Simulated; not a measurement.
Planning a run of the program on SrZrS3 (Pnma). The input:

```yaml
crystal:
  lattice:
    - [8.504, 0.0, 0.0]
    - [0.0, 3.82, 0.0]
    - [0.0, 0.0, 13.917]
  atoms:
    - { symbol: Sr, position: [0.0639569214, 0.25, 0.1809669381] }
    - { symbol: Sr, position: [0.9360430786, 0.75, 0.8190330619] }
    - { symbol: Sr, position: [0.5639569214, 0.25, 0.3190330619] }
    - { symbol: Sr, position: [0.4360430786, 0.75, 0.6809669381] }
    - { symbol: Zr, position: [0.6733195084, 0.75, 0.0554089722] }
    - { symbol: Zr, position: [0.1733195084, 0.75, 0.4445910278] }
    - { symbol: Zr, position: [0.8266804916, 0.25, 0.5554089722] }
    - { symbol: Zr, position: [0.3266804916, 0.25, 0.9445910278] }
    - { symbol: S, position: [0.6626735706, 0.75, 0.4842720894] }
    - { symbol: S, position: [0.2073511067, 0.25, 0.7845789573] }
    - { symbol: S, position: [0.4866046343, 0.25, 0.1053468156] }
    - { symbol: S, position: [0.9866046343, 0.25, 0.3946531844] }
    - { symbol: S, position: [0.3373264294, 0.25, 0.5157279106] }
    - { symbol: S, position: [0.0133953657, 0.75, 0.6053468156] }
    - { symbol: S, position: [0.1626735706, 0.75, 0.0157279106] }
    - { symbol: S, position: [0.7073511067, 0.25, 0.7154210427] }
    - { symbol: S, position: [0.2926488933, 0.75, 0.2845789573] }
    - { symbol: S, position: [0.7926488933, 0.75, 0.2154210427] }
    - { symbol: S, position: [0.8373264294, 0.25, 0.9842720894] }
    - { symbol: S, position: [0.5133953657, 0.75, 0.8946531844] }
kpoints:
  mp_grid: { grid: [4, 6, 2] }
  band_path:
    path:
      - [[0.0, 0.0, 0.0], [0.5, 0.0, 0.0], [0.5, 0.5, 0.0], [0.0, 0.5, 0.0], [0.0, 0.0, 0.0], [0.0, 0.0, 0.5], [0.5, 0.0, 0.5], [0.5, 0.5, 0.5], [0.0, 0.5, 0.5], [0.0, 0.0, 0.5]]
      - [[0.5, 0.0, 0.0], [0.5, 0.0, 0.5]]
      - [[0.0, 0.5, 0.0], [0.0, 0.5, 0.5]]
      - [[0.5, 0.5, 0.0], [0.5, 0.5, 0.5]]
    npoints: 10
hamiltonian:
  xc: lda
scf:
  occupations: { method: fermi_dirac, width: 0.02 }
  n_extra_bands: 10
output:
  eigenvalues: true
  write_density: true
  write_potential: true
  elf: true
  volumetric_format: npy
```

```sh
dft run input.yaml --threads 3 --pin off --max-ram 92160MiB --backend cuda --events-out ev --progress --plain --runs-dir out --devices 1 --max-vram 13GiB
```

Question: How long will it take on 1 × NVIDIA H100 80GB HBM3 (shared by 6 runs) with 3 threads of AMD EPYC 7R13 (Zen 3), shared host, and how much memory?

It took 17 s; on shared hardware allow 8.3 s to 33 s. Peak host memory was 1.4 GiB. The sizes that set the cost: 8843 plane waves a state, 24 irreducible k points and 8 SCF cycles.

[Paths, hosts, dates, memory and timing lines, banners, echoed tables and standing remarks are left out of the program output.]

[Logs are printed without paths, hosts, clocks, repeated set-up lines and the standing remarks that a program may print on its own settings, such as how far it seeks lower states.]

[Runs of the session that timed out or met a known fault of the program may be left out.]

[Cells called generated may have been cut or substituted from an entry of the Crystallography Open Database or the Materials Project.]

[Hosts, paths, dates, database ids (printed as entryN), source tags and the programs' standing remarks are cut or masked in the printed files.]
